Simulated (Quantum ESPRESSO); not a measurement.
# AlP: band edges against volume

How do the gap and the masses of AlP follow its volume? The cell was relaxed beforehand at this level; its volume lies 0.9 % over that of the starting entry.

Calculated with Quantum ESPRESSO 7.5; DFT PBEsol, scalar-relativistic, plane waves, GBRV ultrasoft pseudopotentials.

The database entry behind the starting cell differs from later determinations by our own check (0.1 to 0.3 % short, probably kX units), so it need not match the best structure at ambient conditions.

### Step 1. Starting point

The structure is cubic, space group F-43m (No. 216). Conventional cell: a = 5.468 Å, b = 5.468 Å, c = 5.468 Å, α = 90.00°, β = 90.00°, γ = 90.00°. Al has 4 P at 2.37 Å nearest. P has 4 Al at 2.37 Å nearest. Farther neighbours are not listed.

### Step 2. Ground state

The ground state of the cell from which the strained cells are made.

Input file scf.in:

```
&control
   calculation = 'scf'
   prefix = 'x'
   outdir = './tmp'
   pseudo_dir = './pseudo'
   tprnfor = .true.
   tstress = .true.
/
&system
   ibrav = 0
   nat = 2
   ntyp = 2
   ecutwfc = 40.0
   ecutrho = 240.0
   occupations = 'fixed'
   nbnd = 6
/
&electrons
   conv_thr = 1.0d-12
   mixing_beta = 0.7
   electron_maxstep = 100
/
ATOMIC_SPECIES
 Al     26.9815  Al.upf
 P      30.9738  P.upf
CELL_PARAMETERS angstrom
     0.000000000    2.733780224    2.733780224
     2.733780224    0.000000000    2.733780224
     2.733780224    2.733780224    0.000000000
ATOMIC_POSITIONS crystal
 Al     0.000000000   0.000000000   0.000000000
 P      0.750000000   0.750000000   0.750000000
K_POINTS automatic
 8 8 8 0 0 0
```

The run is started by

```bash
> OMP_NUM_THREADS=1 mpirun -n 3 pw.x -nk 3 -in scf.in > scf.out
```

Log:

```text
Program PWSCF v.7.5

     This program is part of the open-source Quantum ESPRESSO suite
     for quantum simulation of materials; please cite
         "P. Giannozzi et al., J. Phys.:Condens. Matter 21 395502 (2009);
         "P. Giannozzi et al., J. Phys.:Condens. Matter 29 465901 (2017);
         "P. Giannozzi et al., J. Chem. Phys. 152 154105 (2020);
     in publications or presentations arising from this work. More details at

     Message from routine setup:
[...]
Total force =     0.000000     Total SCF correction =     0.000000

     Computing stress (Cartesian axis) and pressure

          total   stress  (Ry/bohr**3)                   (kbar)     P=        0.01
[...]
0.00000000   0.00000004   0.00000000            0.00        0.01        0.00
   0.00000000   0.00000000   0.00000004            0.00        0.00        0.01

     Writing all to output data dir ./tmp/x.save/ :
     XML data file, charge density, pseudopotentials, collected wavefunctions

   JOB DONE.
[key lines of the parts left out:]
!    total energy              =     -22.22740017 Ry
convergence has been achieved in  11 iterations
```

It took 4.1 s on 3 MPI ranks of Intel Xeon at 2.80GHz (Skylake/Cascade Lake), shared host; peak memory 0.08 GiB; 12 s of CPU time.

Numbers from this step:

| Item | Value |
| --- | --- |
| free energy | -302.4192 eV |
| energy per atom | -151.2096 eV |
| volume per atom | 20.43 Å³ |
| pressure | 0.001 GPa |
| gap on the ground-state mesh | 1.449 eV |

At this level the gap is 1.45 eV on the k-mesh of the self-consistent run, which can miss the band edges.

### Step 3. Cell, V/V0 = 1

The unstrained member of the series.

scf.in: that of step 2 with these lines changed.

```diff
@@ -14,7 +14,8 @@
    ecutrho = 240.0
-   occupations = 'fixed'
-   nbnd = 6
+   occupations = 'smearing'
+   smearing = 'gaussian'
+   degauss = 0.001
 /
 &electrons
-   conv_thr = 1.0d-12
+   conv_thr = 1.0d-10
    mixing_beta = 0.7
```

Log:

```text
[banner, memory and clock lines left out]
Program PWSCF v.7.5

     Message from routine setup:
     using ibrav=0 with symmetry is DISCOURAGED, use correct ibrav instead

     G-vector sticks info

     bravais-lattice index     =            0
     lattice parameter (alat)  =       7.3060  a.u.
     unit-cell volume          =     275.7512 (a.u.)^3
     number of atoms/cell      =            2
     number of atomic types    =            2
[...]
Total force =     0.000000     Total SCF correction =     0.000000

     Computing stress (Cartesian axis) and pressure

          total   stress  (Ry/bohr**3)                   (kbar)     P=        0.01
   0.00000004  -0.00000000   0.00000000            0.01       -0.00        0.00
   0.00000000   0.00000004   0.00000000            0.00        0.01        0.00
   0.00000000   0.00000000   0.00000004            0.00        0.00        0.01

     XML data file, charge density, pseudopotentials, collected wavefunctions
[key lines of the parts left out:]
!    total energy              =     -22.22740017 Ry
the Fermi energy is     6.0331 ev
convergence has been achieved in   8 iterations
```

Wall time 3.9 s (3 MPI ranks); peak memory 0.08 GiB; 11 s of CPU time.

The pressure is 0.00 GPa.

The run ends at a pressure of 0.00 GPa.

### Step 4. Band edges, V/V0 = 1

The curvature is taken from levels at small steps around each extremum, in 13 directions and at two step lengths.

Input file bands.in:

```
&control
  verbosity = 'high'
   calculation = 'bands'
   prefix = 'x'
   outdir = './tmp'
   pseudo_dir = './pseudo'
/
&system
  nbnd = 12
   ibrav = 0
   nat = 2
   ntyp = 2
   ecutwfc = 40.0
   ecutrho = 240.0
   occupations = 'smearing'
   smearing = 'gaussian'
   degauss = 0.001
/
&electrons
  diago_full_acc = .true.
  diago_thr_init = 1.0d-9
   conv_thr = 1.0d-10
   mixing_beta = 0.7
   electron_maxstep = 100
/
ATOMIC_SPECIES
 Al     26.9815  Al.upf
 P      30.9738  P.upf
CELL_PARAMETERS angstrom
     0.000000000    2.733780224    2.733780224
     2.733780224    0.000000000    2.733780224
     2.733780224    2.733780224    0.000000000
ATOMIC_POSITIONS crystal
 Al     0.000000000   0.000000000   0.000000000
 P      0.750000000   0.750000000   0.750000000
K_POINTS crystal
 106
   0.000000000 -0.500000000 -0.500000000 1
   0.000000000 -0.482596215 -0.482596215 1
   0.017403785 -0.500000000 -0.482596215 1
   0.017403785 -0.482596215 -0.500000000 1
   0.012306335 -0.487693665 -0.475387331 1
  -0.012306335 -0.487693665 -0.500000000 1
   0.012306335 -0.475387331 -0.487693665 1
  -0.012306335 -0.500000000 -0.487693665 1
      [... 98 more points cut here ...]
```

The run is started by

```bash
> OMP_NUM_THREADS=1 mpirun -n 3 pw.x -nk 3 -in bands.in > bands.out
```

Log:

```text
[banner, memory and clock lines left out]
Program PWSCF v.7.5

     Atomic positions and unit cell read from directory:
     ./tmp/x.save/

     Message from routine setup:
     using ibrav=0 with symmetry is DISCOURAGED, use correct ibrav instead

     G-vector sticks info

     bravais-lattice index     =            0
     lattice parameter (alat)  =       7.3060  a.u.
     unit-cell volume          =     275.7512 (a.u.)^3
     number of atoms/cell      =            2
     number of atomic types    =            2
     number of electrons       =         8.00
[...]
16.7150  16.9832  16.9832  17.6256

          k =-0.7071 0.0246 0.0000 (  1162 PWs)   bands (ev):

    -4.2452  -0.4211   2.7733   2.7760   6.3961   7.3047  15.7472  15.8183
    16.4829  16.8569  17.1340  17.7645

          k =-0.7071 0.0000 0.0246 (  1162 PWs)   bands (ev):

    -4.2452  -0.4211   2.7733   2.7760   6.3961   7.3047  15.7472  15.8183
    16.4829  16.8569  17.1340  17.7645

     [... levels at further points cut ...]
          k = 0.0107-0.0107-0.0107 (  1227 PWs)   bands (ev):

    -6.6024   4.8964   4.9192   4.9192   8.0728   9.3989   9.4022   9.4022
    13.6847  13.6847  14.8995  16.9903

     XML data file, pseudopotentials, collected wavefunctions
```

It took 10 s on 3 MPI ranks; peak memory 0.08 GiB; 31 s of CPU time.

Principal masses from central differences at 0.008 and 0.03 1/Å; none where several bands meet, where no mass tensor could be fitted or where the gap at the point is too small for a parabola; 0.04 and 0.08 1/Å away from Γ, extrapolated to zero step, since the plane-wave count jumps with k. Band extrema:

| band | point | k1 | k2 | k3 | valleys in the zone | degeneracy | E - E_VBM (eV) | direct gap there (eV) | m1 (m_e) | m2 (m_e) | m3 (m_e) | DOS mass of one valley (m_e) | conductivity mass (m_e) | non-parabolicity (1/eV) |
| --- | --- | --- | --- | --- | --- | --- | --- | --- | --- | --- | --- | --- | --- | --- |
| conduction | X | 0 | -0.5 | -0.5 | 3 | 1 | 1.449 | 3.583 | 0.243 | 0.243 | 0.779 | 0.358 | 0.315 | - |
| valence | Γ | 0 | 0 | 0 | 1 | 3 | 0 | 3.133 | - | - | - | - | - | - |

The gap is 1.449 eV. Spin–orbit coupling, left out, would remix the top valence bands.

### Step 5. Cell, V/V0 = 0.98

The volume is imposed; shape and ions relax where symmetry leaves them free.

The cell differs from the one that the last finished run ended in (a 3.866 → 3.840 Å, b 3.866 → 3.840 Å, c 3.866 → 3.840 Å).

scf.in: that of step 3 with these lines changed.

```diff
@@ -27,5 +27,5 @@
 CELL_PARAMETERS angstrom
-     0.000000000    2.733780224    2.733780224
-     2.733780224    0.000000000    2.733780224
-     2.733780224    2.733780224    0.000000000
+     0.000000000    2.715432153    2.715432153
+     2.715432153    0.000000000    2.715432153
+     2.715432153    2.715432153    0.000000000
 ATOMIC_POSITIONS crystal
```

The run is started by

```bash
> OMP_NUM_THREADS=1 mpirun -n 3 pw.x -nk 3 -in scf.in > scf.out
```

Log:

```text
[banner, memory and clock lines left out]
Program PWSCF v.7.5

     Message from routine setup:
     using ibrav=0 with symmetry is DISCOURAGED, use correct ibrav instead

     G-vector sticks info

     bravais-lattice index     =            0
     lattice parameter (alat)  =       7.2569  a.u.
     unit-cell volume          =     270.2362 (a.u.)^3
     number of atoms/cell      =            2
     number of atomic types    =            2
[...]
Total force =     0.000000     Total SCF correction =     0.000000

     Computing stress (Cartesian axis) and pressure

          total   stress  (Ry/bohr**3)                   (kbar)     P=       18.31
   0.00012448  -0.00000000   0.00000000           18.31       -0.00        0.00
  -0.00000000   0.00012448  -0.00000000           -0.00       18.31       -0.00
   0.00000000  -0.00000000   0.00012448            0.00       -0.00       18.31

     XML data file, charge density, pseudopotentials, collected wavefunctions
[key lines of the parts left out:]
!    total energy              =     -22.22705884 Ry
the Fermi energy is     6.2726 ev
convergence has been achieved in   8 iterations
```

Elapsed: 3.8 s, on 3 MPI ranks; peak memory 0.19 GiB; 11 s of CPU time.

The pressure is 1.83 GPa.

The run ends at a pressure of 1.83 GPa.

### Step 6. Band edges, V/V0 = 0.98

Input file bands.in:

```
&control
  verbosity = 'high'
   calculation = 'bands'
   prefix = 'x'
   outdir = './tmp'
   pseudo_dir = './pseudo'
/
&system
  nbnd = 12
   ibrav = 0
   nat = 2
   ntyp = 2
   ecutwfc = 40.0
   ecutrho = 240.0
   occupations = 'smearing'
   smearing = 'gaussian'
   degauss = 0.001
/
&electrons
  diago_full_acc = .true.
  diago_thr_init = 1.0d-9
   conv_thr = 1.0d-10
   mixing_beta = 0.7
   electron_maxstep = 100
/
ATOMIC_SPECIES
 Al     26.9815  Al.upf
 P      30.9738  P.upf
CELL_PARAMETERS angstrom
     0.000000000    2.715432153    2.715432153
     2.715432153    0.000000000    2.715432153
     2.715432153    2.715432153    0.000000000
ATOMIC_POSITIONS crystal
 Al     0.000000000   0.000000000   0.000000000
 P      0.750000000   0.750000000   0.750000000
K_POINTS crystal
 106
   0.000000000  0.500000000  0.500000000 1
   0.000000000  0.517286978  0.517286978 1
   0.017286978  0.500000000  0.517286978 1
   0.017286978  0.517286978  0.500000000 1
   0.012223739  0.512223739  0.524447479 1
  -0.012223739  0.512223739  0.500000000 1
   0.012223739  0.524447479  0.512223739 1
  -0.012223739  0.500000000  0.512223739 1
      [... 98 more points cut here ...]
```

The run is started by

```bash
> OMP_NUM_THREADS=1 mpirun -n 3 pw.x -nk 3 -in bands.in > bands.out
```

Log:

```text
[banner, memory and clock lines left out]
Program PWSCF v.7.5

     Atomic positions and unit cell read from directory:
     ./tmp/x.save/

     Message from routine setup:
     using ibrav=0 with symmetry is DISCOURAGED, use correct ibrav instead

     G-vector sticks info

     bravais-lattice index     =            0
     lattice parameter (alat)  =       7.2569  a.u.
     unit-cell volume          =     270.2362 (a.u.)^3
     number of atoms/cell      =            2
     number of atomic types    =            2
     number of electrons       =         8.00
[...]
17.1351  17.2644  17.2644  17.8934

          k = 0.7071 0.0244 0.0000 (  1162 PWs)   bands (ev):

    -4.0972  -0.2969   2.9250   2.9275   6.5513   7.4919  16.1078  16.1865
    16.8252  17.1328  17.4818  18.0355

          k = 0.7071 0.0000 0.0244 (  1162 PWs)   bands (ev):

    -4.0972  -0.2969   2.9250   2.9275   6.5513   7.4919  16.1078  16.1865
    16.8252  17.1328  17.4818  18.0355

     [... levels at further points cut ...]
          k = 0.0106-0.0106-0.0106 (  1157 PWs)   bands (ev):

    -6.5262   5.0916   5.1140   5.1140   8.4363   9.6203   9.6236   9.6236
    13.9026  13.9026  15.2337  17.2704

     XML data file, pseudopotentials, collected wavefunctions
```

Elapsed: 10 s, on 3 MPI ranks; peak memory 0.19 GiB; 30 s of CPU time.

Principal masses from central differences at 0.008 and 0.03 1/Å; none where several bands meet, where no mass tensor could be fitted or where the gap at the point is too small for a parabola; 0.04 and 0.08 1/Å away from Γ, extrapolated to zero step, since the plane-wave count jumps with k. Band extrema:

| band | point | k1 | k2 | k3 | valleys in the zone | degeneracy | E - E_VBM (eV) | direct gap there (eV) | m1 (m_e) | m2 (m_e) | m3 (m_e) | DOS mass of one valley (m_e) | conductivity mass (m_e) | non-parabolicity (1/eV) |
| --- | --- | --- | --- | --- | --- | --- | --- | --- | --- | --- | --- | --- | --- | --- |
| conduction | X | 0 | 0.5 | 0.5 | 3 | 1 | 1.409 | 3.586 | 0.24 | 0.24 | 0.764 | 0.353 | 0.311 | - |
| valence | Γ | 0 | 0 | 0 | 1 | 3 | 0 | 3.302 | - | - | - | - | - | - |

The gap is 1.409 eV, -40 meV against the first member of the series.

### Step 7. Cell, V/V0 = 1.02

The cell differs from the one that the last finished run ended in (a 3.840 → 3.892 Å, b 3.840 → 3.892 Å, c 3.840 → 3.892 Å).

scf.in: that of step 5 with these lines changed.

```diff
@@ -27,5 +27,5 @@
 CELL_PARAMETERS angstrom
-     0.000000000    2.715432153    2.715432153
-     2.715432153    0.000000000    2.715432153
-     2.715432153    2.715432153    0.000000000
+     0.000000000    2.751885256    2.751885256
+     2.751885256    0.000000000    2.751885256
+     2.751885256    2.751885256    0.000000000
 ATOMIC_POSITIONS crystal
```

The run is started by

```bash
> OMP_NUM_THREADS=1 mpirun -n 3 pw.x -nk 3 -in scf.in > scf.out
```

Log:

```text
[banner, memory and clock lines left out]
Program PWSCF v.7.5

     Message from routine setup:
     using ibrav=0 with symmetry is DISCOURAGED, use correct ibrav instead

     G-vector sticks info

     bravais-lattice index     =            0
     lattice parameter (alat)  =       7.3543  a.u.
     unit-cell volume          =     281.2662 (a.u.)^3
     number of atoms/cell      =            2
     number of atomic types    =            2
[...]
Total force =     0.000000     Total SCF correction =     0.000000

     Computing stress (Cartesian axis) and pressure

          total   stress  (Ry/bohr**3)                   (kbar)     P=      -16.52
  -0.00011227   0.00000000   0.00000000          -16.52        0.00        0.00
   0.00000000  -0.00011227   0.00000000            0.00      -16.52        0.00
   0.00000000   0.00000000  -0.00011227            0.00        0.00      -16.52

     XML data file, charge density, pseudopotentials, collected wavefunctions
[key lines of the parts left out:]
!    total energy              =     -22.22708908 Ry
the Fermi energy is     5.8015 ev
convergence has been achieved in   8 iterations
```

Run time: 4.1 s. Hardware: 3 MPI ranks; peak memory 0.19 GiB.

The pressure is -1.65 GPa.

The run ends at a pressure of -1.65 GPa.

### Step 8. Band edges, V/V0 = 1.02

Input file bands.in:

```
&control
  verbosity = 'high'
   calculation = 'bands'
   prefix = 'x'
   outdir = './tmp'
   pseudo_dir = './pseudo'
/
&system
  nbnd = 12
   ibrav = 0
   nat = 2
   ntyp = 2
   ecutwfc = 40.0
   ecutrho = 240.0
   occupations = 'smearing'
   smearing = 'gaussian'
   degauss = 0.001
/
&electrons
  diago_full_acc = .true.
  diago_thr_init = 1.0d-9
   conv_thr = 1.0d-10
   mixing_beta = 0.7
   electron_maxstep = 100
/
ATOMIC_SPECIES
 Al     26.9815  Al.upf
 P      30.9738  P.upf
CELL_PARAMETERS angstrom
     0.000000000    2.751885256    2.751885256
     2.751885256    0.000000000    2.751885256
     2.751885256    2.751885256    0.000000000
ATOMIC_POSITIONS crystal
 Al     0.000000000   0.000000000   0.000000000
 P      0.750000000   0.750000000   0.750000000
K_POINTS crystal
 106
   0.000000000  0.500000000  0.500000000 1
   0.000000000  0.517519046  0.517519046 1
   0.017519046  0.500000000  0.517519046 1
   0.017519046  0.517519046  0.500000000 1
   0.012387836  0.512387836  0.524775672 1
  -0.012387836  0.512387836  0.500000000 1
   0.012387836  0.524775672  0.512387836 1
  -0.012387836  0.500000000  0.512387836 1
      [... 98 more points cut here ...]
```

The run is started by

```bash
> OMP_NUM_THREADS=1 mpirun -n 3 pw.x -nk 3 -in bands.in > bands.out
```

Log:

```text
[banner, memory and clock lines left out]
Program PWSCF v.7.5

     Atomic positions and unit cell read from directory:
     ./tmp/x.save/

     Message from routine setup:
     using ibrav=0 with symmetry is DISCOURAGED, use correct ibrav instead

     G-vector sticks info

     bravais-lattice index     =            0
     lattice parameter (alat)  =       7.3543  a.u.
     unit-cell volume          =     281.2662 (a.u.)^3
     number of atoms/cell      =            2
     number of atomic types    =            2
     number of electrons       =         8.00
[...]
16.3113  16.7133  16.7133  17.3669

          k = 0.7071 0.0248 0.0000 (  1192 PWs)   bands (ev):

    -4.3878  -0.5408   2.6277   2.6305   6.2462   7.1232  15.3975  15.4621
    16.1383  16.5914  16.8148  17.5030

          k = 0.7071 0.0000 0.0248 (  1192 PWs)   bands (ev):

    -4.3878  -0.5408   2.6277   2.6305   6.2462   7.1232  15.3975  15.4621
    16.1383  16.5914  16.8148  17.5030

     [... levels at further points cut ...]
          k = 0.0107-0.0107-0.0107 (  1243 PWs)   bands (ev):

    -6.6760   4.7086   4.7319   4.7319   7.7216   9.1851   9.1885   9.1885
    13.4743  13.4743  14.5778  16.7200

     XML data file, pseudopotentials, collected wavefunctions
```

Run time: 11 s. Hardware: 3 MPI ranks; peak memory 0.19 GiB.

Principal masses from central differences at 0.008 and 0.03 1/Å; none where several bands meet, where no mass tensor could be fitted or where the gap at the point is too small for a parabola; 0.04 and 0.08 1/Å away from Γ, extrapolated to zero step, since the plane-wave count jumps with k. Band extrema:

| band | point | k1 | k2 | k3 | valleys in the zone | degeneracy | E - E_VBM (eV) | direct gap there (eV) | m1 (m_e) | m2 (m_e) | m3 (m_e) | DOS mass of one valley (m_e) | conductivity mass (m_e) | non-parabolicity (1/eV) |
| --- | --- | --- | --- | --- | --- | --- | --- | --- | --- | --- | --- | --- | --- | --- |
| conduction | X | 0 | 0.5 | 0.5 | 3 | 1 | 1.487 | 3.58 | 0.245 | 0.245 | 0.795 | 0.363 | 0.319 | - |
| valence | Γ | 0 | 0 | 0 | 1 | 3 | 0 | 2.968 | - | - | - | - | - | - |

The gap is 1.487 eV, +38 meV against the first member of the series.

### Step 9. Cell, V/V0 = 0.96

The cell differs from the one that the last finished run ended in (a 3.892 → 3.814 Å, b 3.892 → 3.814 Å, c 3.892 → 3.814 Å).

scf.in: that of step 7 with these lines changed.

```diff
@@ -27,5 +27,5 @@
 CELL_PARAMETERS angstrom
-     0.000000000    2.751885256    2.751885256
-     2.751885256    0.000000000    2.751885256
-     2.751885256    2.751885256    0.000000000
+     0.000000000    2.696832719    2.696832719
+     2.696832719    0.000000000    2.696832719
+     2.696832719    2.696832719    0.000000000
 ATOMIC_POSITIONS crystal
```

The run is started by

```bash
> OMP_NUM_THREADS=1 mpirun -n 3 pw.x -nk 3 -in scf.in > scf.out
```

Log:

```text
[banner, memory and clock lines left out]
Program PWSCF v.7.5

     Message from routine setup:
     using ibrav=0 with symmetry is DISCOURAGED, use correct ibrav instead

     G-vector sticks info

     bravais-lattice index     =            0
     lattice parameter (alat)  =       7.2072  a.u.
     unit-cell volume          =     264.7211 (a.u.)^3
     number of atoms/cell      =            2
     number of atomic types    =            2
[...]
Total force =     0.000000     Total SCF correction =     0.000000

     Computing stress (Cartesian axis) and pressure

          total   stress  (Ry/bohr**3)                   (kbar)     P=       38.59
   0.00026235  -0.00000000  -0.00000000           38.59       -0.00       -0.00
  -0.00000000   0.00026235  -0.00000000           -0.00       38.59       -0.00
  -0.00000000  -0.00000000   0.00026235           -0.00       -0.00       38.59

     XML data file, charge density, pseudopotentials, collected wavefunctions
[key lines of the parts left out:]
!    total energy              =     -22.22599457 Ry
the Fermi energy is     6.5201 ev
convergence has been achieved in   7 iterations
```

The job ended after 3.8 s (3 MPI ranks; peak memory 0.19 GiB).

The pressure is 3.86 GPa.

The run ends at a pressure of 3.86 GPa.

(Part 1 of 3 ends here.)

[Launcher and loader lines and one remark on files are left out of these logs.]

[Logs are printed without paths, hosts, clocks, repeated set-up lines and the standing remarks that a program may print on its own settings, such as how far it seeks lower states.]

[Hosts, paths, dates, database ids (printed as entryN), source tags and the programs' standing remarks are cut or masked in the printed files.]
